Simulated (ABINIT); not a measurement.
## Be2C (Fm-3m): a self-consistent loop beyond G0W0, cycle by cycle

Aim: iterate the self-energy on Be2C (Fm-3m) and follow the gap from cycle to cycle.

Program: ABINIT 10.8.3. Level of theory: PBE and many-body steps on it, plane waves. Results are calculated unless marked as measured.

The database entry behind the starting cell differs from later determinations by our own check (0.1 to 0.3 % short, probably kX units), so it need not match the best structure at ambient conditions.

## (1) The structure

The structure is cubic, space group Fm-3m (No. 225). Conventional cell: a = 4.330 Å, b = 4.330 Å, c = 4.330 Å, α = 90.00°, β = 90.00°, γ = 90.00°. Be has 4 C at 1.87 Å nearest. Nearest to C lie 8 Be at 1.87 Å. Farther neighbours are not listed.

The cell and positions come from the Crystallography Open Database and are kept as given unless a step says otherwise.

## (2) Empty states on the mesh, 4×4×4 mesh, 34 bands

This step: ABINIT 10.8.3; DFT, PBE, plane waves, norm-conserving pseudopotentials.

The sums over transitions need many empty states on a uniform mesh; this step solves for them.

File run.abi:

```
acell 3*1.0 Angstrom
rprim 
  -0.000000000000 2.165000000000 2.165000000000
  2.165000000000 0.000000000000 2.165000000000
  2.165000000000 2.165000000000 -0.000000000000
ntypat 2
znucl 4 6
natom 3
typat 1 1 2
xred 
  0.250000000000 0.250000000000 0.250000000000
  0.750000000000 0.750000000000 0.750000000000
  0.000000000000 0.000000000000 0.000000000000
pp_dirpath "pseudos"
pseudos "Be.upf, C.upf"
ecut 38
ngkpt 4 4 4
nshiftk 1
shiftk 0 0 0
kptopt 1
chksymbreak 0
iscf -2
irdden 1
istwfk *1
nband 34
nbdbuf 4
tolwfr 1e-09
nstep 60
prtvol 0
indata_prefix "in"
outdata_prefix "out"
tmpdata_prefix "tmp"
```

Command:

```bash
$ OMP_NUM_THREADS=1 mpirun -n 4 abinit run.abi > log
```

Numbers of over 12 decimals in the logs are rounded to 6 here.

Output:

```text
.Version 10.8.3 of ABINIT. v10.8.2 released Aug 2026.

 Symmetries : space group Fm -3 m (#225); Bravais cF (face-center cubic)
[... echo of the input left out ...]
== DATASET  1 ==================================================================
-   mpi_nproc: 4, omp_nthreads: 1 (-1 if OMP is not activated)

--- !DatasetInfo
iteration_state: {dtset: 1, }
dimensions: {natom: 3, nkpt: 8, mband: 34, nsppol: 1, nspinor: 1, nspden: 1, mpw: 1540, }
cutoff_energies: {ecut:  38.0, pawecutdg:  -1.0, }
[...]
1.22410    1.36942    1.36942    1.36942    1.94536    1.94536    1.94536    2.05658
   2.05658    2.10709    2.10709    2.10709    2.28872    2.28872    2.28872    2.31159
   2.31159    2.31159
 prteigrs : prtvol=0 or 1, do not print more k-points.

== END DATASET(S) ==============================================================
================================================================================

 -outvars: echo values of variables after computation  --------
            nband          34
             nkpt           8
          spgroup         225
 [... the other variables as echoed above ...]

 Calculation completed.
```

Elapsed: 4.8 s, on 4 MPI ranks of Arm Neoverse N1, shared host; peak memory 0.25 GiB.

Numbers from this step:

- gap: 1.174 eV
- k of the valence top: 0, 0, 0
- k of the conduction bottom: 0.5, 0.5, 0
- least direct gap: 4.172 eV
- k points computed: 8
- lowest point of the top converged band, above the valence top: 48.41 eV

On this mesh the gap is 1.174 eV.

The density comes from a self-consistent run that is not shown.

## (3) Screening, 4×4×4 mesh, 30 bands, screening to 130.6 eV

The RPA dielectric matrix is built and inverted for each q.

This step: RPA screening on PBE, plane waves, norm-conserving pseudopotentials.

run.abi: that of step 2 with these lines changed.

```diff
@@ -21,10 +21,11 @@
 chksymbreak 0
-iscf -2
-irdden 1
 istwfk *1
-nband 34
-nbdbuf 4
-tolwfr 1e-09
-nstep 60
-prtvol 0
+occopt 1
+irdwfk 1
+optdriver 3
+nband 30
+ecuteps 4.8
+inclvkb 2
+awtr 1
+symchi 1
 indata_prefix "in"
```

Output:

```text
.Version 10.8.3 of ABINIT. v10.8.2 released Aug 2026.

 Symmetries : space group Fm -3 m (#225); Bravais cF (face-center cubic)
[... echo of the input left out ...]
== DATASET  1 ==================================================================
-   mpi_nproc: 4, omp_nthreads: 1 (-1 if OMP is not activated)

--- !DatasetInfo
iteration_state: {dtset: 1, }
dimensions: {natom: 3, nkpt: 8, mband: 30, nsppol: 1, nspinor: 1, nspden: 1, mpw: 1540, }
cutoff_energies: {ecut:  38.0, pawecutdg:  -1.0, }
electrons: {nelect:   1.20000000E+01, charge:   0.00000000E+00, occopt:   1.00000000E+00, tsmear:   1.00000000E-02, }

 SCREENING: Calculation of the susceptibility and dielectric matrices

 Based on a program developped by R.W. Godby, V. Olevano, G. Onida, and L. Reining.
 Incorporated in ABINIT by V. Olevano, G.-M. Rignanese, and M. Torrent.
.Using double precision arithmetic ; gwpc =  8

[... cell and pseudopotentials left out ...]
--------------------------------------------------------------------------------

 ==== K-mesh for the wavefunctions ====
 Number of points in the irreducible wedge :     8
[... list of points left out ...]
 Together with 48 symmetry operations and time-reversal symmetry
 yields    64 points in the full Brillouin Zone.

 ==== Q-mesh for the screening function ====
 Number of points in the irreducible wedge :     8
[... list of points left out ...]
 Together with 48 symmetry operations and time-reversal symmetry
 yields    64 points in the full Brillouin Zone.

 setmesh: FFT mesh size selected  =    24x   24x   24
          total number of points  =        13824

 vcoul_init : cutoff-mode = AUXILIARY_FUNCTION
 q-points for optical limit:   1
     1)      0.000010    0.000020    0.000030

- screening: taking advantage of time-reversal symmetry
- Maximum band index for partially occupied states nbvw = 6
- Remaining bands to be divided among processors   nbcw = 24
- Number of bands treated by each node ~6

 Number of electrons calculated from density =   12.0000; Expected =   12.0000
 average of density, n =  0.087616
 r_s =    1.3967
 omega_plasma =   28.5526 [eV]

 calculating chi0 at frequencies [eV] :
  1    0.000000E+00    0.000000E+00
  2    0.000000E+00    2.855263E+01

--------------------------------------------------------------------------------
  q-point number  1        q = ( 0.000000, 0.000000, 0.000000) [r.l.u.]
--------------------------------------------------------------------------------
[... chi0 elements left out ...]
 For q-point:  0.000010 0.000020 0.000030
  dielectric constant =   8.2574
  dielectric constant without local fields =   9.0145

  Average fulfillment of the sum rule on Im[epsilon] for q-point    1 :     51.53  [%]
[... wings left out ...]
  q-point number  2        q = ( 0.250000, 0.000000, 0.000000) [r.l.u.]
--------------------------------------------------------------------------------
[... chi0 elements left out ...]
  Average fulfillment of the sum rule on Im[epsilon] for q-point    2 :     71.10  [%]

 [... 6 further q-points ...]
```

Wall time 5.1 s (4 MPI ranks); peak memory 0.37 GiB.

Numbers from this step:

| Item | Value |
| --- | --- |
| ε∞ with local fields, on this mesh, along the program's q direction | 8.257 |
| the same without local fields | 9.014 |
| plasma frequency | 28.55 eV |
| plane waves in the screening matrix | 65 |

Local fields lower ε∞ by 8 %. On a Γ-centred mesh this coarse the value itself is usually too large, while a short band sum pulls it down.

## (4) G0W0

The self-energy is evaluated for the states that the input lists, and the levels follow from it, in one-shot runs by the linearised quasiparticle equation.

This step: G0W0 on PBE, plane waves, norm-conserving pseudopotentials.

run.abi: that of step 3 with these lines changed.

```diff
@@ -24,8 +24,17 @@
 irdwfk 1
-optdriver 3
+optdriver 4
 nband 30
+gwcalctyp 0
+ecutsigx 38
+symsigma 1
+nkptgw 2
+kptgw 
+  0.0000000000 0.0000000000 0.0000000000
+  0.5000000000 0.5000000000 0.0000000000
+bdgw 
+  4 9
+  5 8
 ecuteps 4.8
-inclvkb 2
-awtr 1
-symchi 1
+irdscr 1
+ppmodel 1
 indata_prefix "in"
```

Output:

```text
.Version 10.8.3 of ABINIT. v10.8.2 released Aug 2026.

 Symmetries : space group Fm -3 m (#225); Bravais cF (face-center cubic)
[... echo of the input left out ...]
== DATASET  1 ==================================================================
-   mpi_nproc: 4, omp_nthreads: 1 (-1 if OMP is not activated)

--- !DatasetInfo
iteration_state: {dtset: 1, }
dimensions: {natom: 3, nkpt: 8, mband: 30, nsppol: 1, nspinor: 1, nspden: 1, mpw: 1540, }
cutoff_energies: {ecut:  38.0, pawecutdg:  -1.0, }
electrons: {nelect:   1.20000000E+01, charge:   0.00000000E+00, occopt:   1.00000000E+00, tsmear:   1.00000000E-02, }

 SIGMA: Calculation of the GW corrections

 Based on a program developped by R.W. Godby, V. Olevano, G. Onida, and L. Reining.
 Incorporated in ABINIT by V. Olevano, G.-M. Rignanese, and M. Torrent.
.Using double precision arithmetic ; gwpc =  8

[... cell and pseudopotentials left out ...]
--------------------------------------------------------------------------------

 ==== K-mesh for the wavefunctions ====
 Number of points in the irreducible wedge :     8
[... list of points left out ...]
 Together with 48 symmetry operations and time-reversal symmetry
 yields    64 points in the full Brillouin Zone.

 ==== Q-mesh for screening function ====
 Number of points in the irreducible wedge :     8
[... list of points left out ...]
 Together with 48 symmetry operations and time-reversal symmetry
 yields    64 points in the full Brillouin Zone.

 vcoul_init : cutoff-mode = AUXILIARY_FUNCTION
 q-points for optical limit:   1
     1)      0.000010    0.000020    0.000030
 setmesh: FFT mesh size selected  =    36x   36x   36
          total number of points  =        46656

 Number of electrons calculated from density =   12.0000; Expected =   12.0000
 average of density, n =  0.087616
 r_s =    1.3967
 omega_plasma =   28.5526 [eV]

 === KS Band Gaps ===
  >>>> For spin  1
   Minimum direct gap =   4.1717 [eV], located at k-point      :   0.0000  0.0000  0.0000
   Fundamental gap    =   1.1744 [eV], Top of valence bands at :   0.0000  0.0000  0.0000
                                       Bottom of conduction at :   0.5000  0.5000  0.0000
 SIGMA fundamental parameters:
 PLASMON POLE MODEL  1
 number of plane-waves for SigmaX                 1471
 number of plane-waves for SigmaC and W             65
 number of plane-waves for wavefunctions          1471
 number of bands                                    30
 number of independent spin polarizations            1
 number of spinorial components                      1
 number of k-points in IBZ                           8
 number of q-points in IBZ                           8
 number of symmetry operations                      48
 number of k-points in BZ                           64
 number of q-points in BZ                           64
 number of frequencies for dSigma/dE                 9
 frequency step for dSigma/dE [eV]                0.25
 number of omega for Sigma on real axis              0
 max omega for Sigma on real axis  [eV]           0.00
 zcut for avoiding poles [eV]                     0.10

 EPSILON^-1 parameters (SCR file):
 dimension of the eps^-1 matrix on file             65
 dimension of the eps^-1 matrix used                65
 number of plane-waves for wavefunctions          1471
 number of bands                                    30
 number of q-points in IBZ                           8
 number of frequencies                               2
 number of real frequencies                          1
 number of imag frequencies                          1

 matrix elements of self-energy operator (all in [eV])

 Perturbative Calculation

--- !SelfEnergy_ee
iteration_state: {dtset: 1, }
kpoint     : [   0.000,    0.000,    0.000, ]
spin       : 1
KS_gap     :    4.172
QP_gap     :    5.106
Delta_QP_KS:    0.935
data: !SigmaeeData |
     Band     E0 <VxcDFT>   SigX SigC(E0)      Z dSigC/dE  Sig(E)    E-E0       E
        4   8.015 -15.028 -17.183   2.243   0.806  -0.240 -14.958   0.071   8.085
        5   8.015 -15.028 -17.183   2.243   0.806  -0.240 -14.958   0.071   8.085
        6   8.015 -15.028 -17.183   2.243   0.806  -0.240 -14.958   0.071   8.085
        7  12.187 -11.931  -6.659  -4.057   0.827  -0.209 -10.926   1.005  13.192
        8  12.187 -11.931  -6.659  -4.057   0.827  -0.209 -10.926   1.005  13.192
        9  12.187 -11.931  -6.659  -4.057   0.827  -0.209 -10.926   1.005  13.192

--- !SelfEnergy_ee
iteration_state: {dtset: 1, }
kpoint     : [   0.500,    0.500,    0.000, ]
spin       : 1
KS_gap     :    5.895
QP_gap     :    6.826
Delta_QP_KS:    0.931
data: !SigmaeeData |
     Band     E0 <VxcDFT>   SigX SigC(E0)      Z dSigC/dE  Sig(E)    E-E0       E
        5   3.294 -13.356 -17.222   3.372   0.791  -0.264 -13.747  -0.391   2.903
        6   3.294 -13.356 -17.222   3.372   0.791  -0.264 -13.747  -0.391   2.903
        7   9.189 -11.110  -6.719  -3.739   0.828  -0.208 -10.570   0.540   9.729
        8  13.803 -12.523  -6.887  -4.485   0.821  -0.218 -11.578   0.946  14.748

== END DATASET(S) ==============================================================
================================================================================

 -outvars: echo values of variables after computation  --------
           etotal      0.0000000000E+00
            nband          30
             nkpt           8
          spgroup         225
 [... the other variables as echoed above ...]

 Calculation completed.
```

Elapsed: 3.3 s, on 4 MPI ranks; peak memory 0.37 GiB.

This step gave:

```
G0W0 gap on the points computed              : 1.644 eV
starting gap on the mesh                     : 1.174 eV
k of the valence top                         : 0, 0, 0
k of the conduction bottom                   : 0.5, 0.5, 0
Z at the valence top                         : 0.806
Z at the conduction bottom                   : 0.828
least direct G0W0 gap on the computed points : 5.107 eV
```

The gap on the mesh goes from 1.17 eV to 1.64 eV, a correction of +0.47 eV.

## (5) evGW0, cycle 1

This step: evGW0 on PBE, plane waves, norm-conserving pseudopotentials.

run.abi: that of step 4 with these lines changed.

```diff
@@ -26,12 +26,24 @@
 nband 30
-gwcalctyp 0
+gwcalctyp 10
 ecutsigx 38
 symsigma 1
-nkptgw 2
+nkptgw 8
 kptgw 
   0.0000000000 0.0000000000 0.0000000000
+  0.2500000000 0.0000000000 0.0000000000
+  0.5000000000 0.0000000000 0.0000000000
+  0.2500000000 0.2500000000 0.0000000000
+  0.5000000000 0.2500000000 0.0000000000
+  -0.2500000000 0.2500000000 0.0000000000
   0.5000000000 0.5000000000 0.0000000000
+  -0.2500000000 0.5000000000 0.2500000000
 bdgw 
-  4 9
-  5 8
+  1 10
+  1 10
+  1 10
+  1 10
+  1 10
+  1 10
+  1 10
+  1 10
 ecuteps 4.8
```

Output:

```text
.Version 10.8.3 of ABINIT. v10.8.2 released Aug 2026.

 Symmetries : space group Fm -3 m (#225); Bravais cF (face-center cubic)
[... echo of the input left out ...]
== DATASET  1 ==================================================================
-   mpi_nproc: 4, omp_nthreads: 1 (-1 if OMP is not activated)

--- !DatasetInfo
iteration_state: {dtset: 1, }
dimensions: {natom: 3, nkpt: 8, mband: 30, nsppol: 1, nspinor: 1, nspden: 1, mpw: 1540, }
cutoff_energies: {ecut:  38.0, pawecutdg:  -1.0, }
electrons: {nelect:   1.20000000E+01, charge:   0.00000000E+00, occopt:   1.00000000E+00, tsmear:   1.00000000E-02, }

 SIGMA: Calculation of the GW corrections

 Based on a program developped by R.W. Godby, V. Olevano, G. Onida, and L. Reining.
 Incorporated in ABINIT by V. Olevano, G.-M. Rignanese, and M. Torrent.
.Using double precision arithmetic ; gwpc =  8

[... cell and pseudopotentials left out ...]
--------------------------------------------------------------------------------

 ==== K-mesh for the wavefunctions ====
 Number of points in the irreducible wedge :     8
[... list of points left out ...]
 Together with 48 symmetry operations and time-reversal symmetry
 yields    64 points in the full Brillouin Zone.

 ==== Q-mesh for screening function ====
 Number of points in the irreducible wedge :     8
[... list of points left out ...]
 Together with 48 symmetry operations and time-reversal symmetry
 yields    64 points in the full Brillouin Zone.

 vcoul_init : cutoff-mode = AUXILIARY_FUNCTION
 q-points for optical limit:   1
     1)      0.000010    0.000020    0.000030
 setmesh: FFT mesh size selected  =    36x   36x   36
          total number of points  =        46656

 Number of electrons calculated from density =   12.0000; Expected =   12.0000
[...]
QP_gap     :    6.826
Delta_QP_KS:    0.931
data: !SigmaeeData |
     Band     E_DFT   <VxcDFT>   E(N-1)  <Hhartree>   SigX  SigC[E(N-1)]    Z     dSigC/dE  Sig[E(N)]  DeltaE  E(N)_pert E(N)_diago
[...]
--- !SelfEnergy_ee
iteration_state: {dtset: 1, }
kpoint     : [  -0.250,    0.500,    0.250, ]
spin       : 1
KS_gap     :   11.614
QP_gap     :   13.110
Delta_QP_KS:    1.496
data: !SigmaeeData |
     Band     E_DFT   <VxcDFT>   E(N-1)  <Hhartree>   SigX  SigC[E(N-1)]    Z     dSigC/dE  Sig[E(N)]  DeltaE  E(N)_pert E(N)_diago
[...]
9    17.600   -12.671    17.600    30.271    -6.059    -5.165     0.809    -0.237   -11.501     1.170    18.770    19.046
       10    17.600   -12.671    17.600    30.271    -6.059    -5.165     0.809    -0.237   -11.501     1.170    18.770    19.046

 New Fermi energy :        3.297133E-01 Ha ,    8.971957E+00 eV
 New Exchange energy :    -6.343686E+00 Ha ,   -1.726205E+02 eV

 === QP Band Gaps ===
  >>>> For spin  1
   Minimum direct gap =   5.2995 [eV], located at k-point      :   0.0000  0.0000  0.0000
   Fundamental gap    =   1.7390 [eV], Top of valence bands at :   0.0000  0.0000  0.0000
                                       Bottom of conduction at :   0.5000  0.5000  0.0000

 writing QP data on file : out_QPS

 Convergence of QP corrections
 >>>>> For spin  1 <<<<<
.  kptgw no:  1; Maximum DeltaE = (  -7.421  -0.000) for band index:  1
.  kptgw no:  2; Maximum DeltaE = (  -7.422   0.000) for band index:  1
.  kptgw no:  3; Maximum DeltaE = (  -7.407  -0.000) for band index:  1
[...]
.  kptgw no:  7; Maximum DeltaE = (  -7.414  -0.000) for band index:  1
.  kptgw no:  8; Maximum DeltaE = (  -7.407  -0.000) for band index:  2

== END DATASET(S) ==============================================================
================================================================================

 -outvars: echo values of variables after computation  --------
           etotal      0.0000000000E+00
            nband          30
             nkpt           8
          spgroup         225
 [... the other variables as echoed above ...]

 Calculation completed.
```

Elapsed: 13 s, on 4 MPI ranks; peak memory 0.62 GiB; 51 s of CPU time.

Numbers from this step:

- quasiparticle gap on the mesh: 1.739 eV
- gap of the density functional on the mesh: 1.174 eV
- k of the valence top: 0, 0, 0
- k of the conduction bottom: 0.5, 0.5, 0
- Z at the valence top: 0.806
- Z at the conduction bottom: 0.828
- least direct quasiparticle gap on the computed points: 5.300 eV

Against G0W0 in ABINIT (4×4×4 mesh, 30 bands, screening to 130.6 eV, Godby-Needs plasmon pole), the gap moves by +0.095 eV. This first cycle still uses the starting levels; it takes the full correction, at all points of the mesh, and its linearised value is 1.644 eV.

## (6) evGW0, cycle 2

The corrected levels of the last cycle go back in.

run.abi: that of step 5 with these lines changed.

```diff
@@ -51,2 +51,3 @@
 ppmodel 1
+irdqps 1
 indata_prefix "in"
```

Output:

```text
.Version 10.8.3 of ABINIT. v10.8.2 released Aug 2026.

 Symmetries : space group Fm -3 m (#225); Bravais cF (face-center cubic)
[... echo of the input left out ...]
== DATASET  1 ==================================================================
-   mpi_nproc: 4, omp_nthreads: 1 (-1 if OMP is not activated)

--- !DatasetInfo
iteration_state: {dtset: 1, }
dimensions: {natom: 3, nkpt: 8, mband: 30, nsppol: 1, nspinor: 1, nspden: 1, mpw: 1540, }
cutoff_energies: {ecut:  38.0, pawecutdg:  -1.0, }
[...]
.  kptgw no:  3; Maximum DeltaE = (  -0.107  -0.000) for band index: 10
[...]
.  kptgw no:  7; Maximum DeltaE = (  -0.223  -0.001) for band index:  9
.  kptgw no:  8; Maximum DeltaE = (  -0.115  -0.000) for band index:  9

== END DATASET(S) ==============================================================
================================================================================

 -outvars: echo values of variables after computation  --------
           etotal      0.0000000000E+00
            nband          30
             nkpt           8
          spgroup         225
 [... the other variables as echoed above ...]

 Calculation completed.
```

The job ended after 13 s (4 MPI ranks; peak memory 0.62 GiB; 52 s of CPU time).

Numbers from this step:

| Property | Result |
| --- | --- |
| quasiparticle gap on the mesh | 1.725 eV |
| gap of the density functional on the mesh | 1.174 eV |
| k of the valence top | 0, 0, 0 |
| k of the conduction bottom | 0.5, 0.5, 0 |
| least direct quasiparticle gap on the computed points | 5.221 eV |

Against the cycle before, the gap moves by −0.014 eV.

[end of part 1 of 3]

[Paths, hosts, dates, memory and timing lines, banners, echoed tables and standing remarks are left out of the program output.]

[Logs are printed without paths, hosts, clocks, repeated set-up lines and the standing remarks that a program may print on its own settings, such as how far it seeks lower states.]

[Runs of the session that timed out or met a known fault of the program may be left out.]

[Hosts, paths, dates, database ids (printed as entryN), source tags and the programs' standing remarks are cut or masked in the printed files.]

[G0W0 gaps are taken among the corrected bands and points alone; a level outside them can change the order at an edge.]

[Where the unnamed code stands beside ABINIT at settings called matched, ABINIT's density can come from a denser mesh and the files from another edition; pairs whose starting gaps differed by over 0.03 eV were left out, so agreement reads better than it is.]
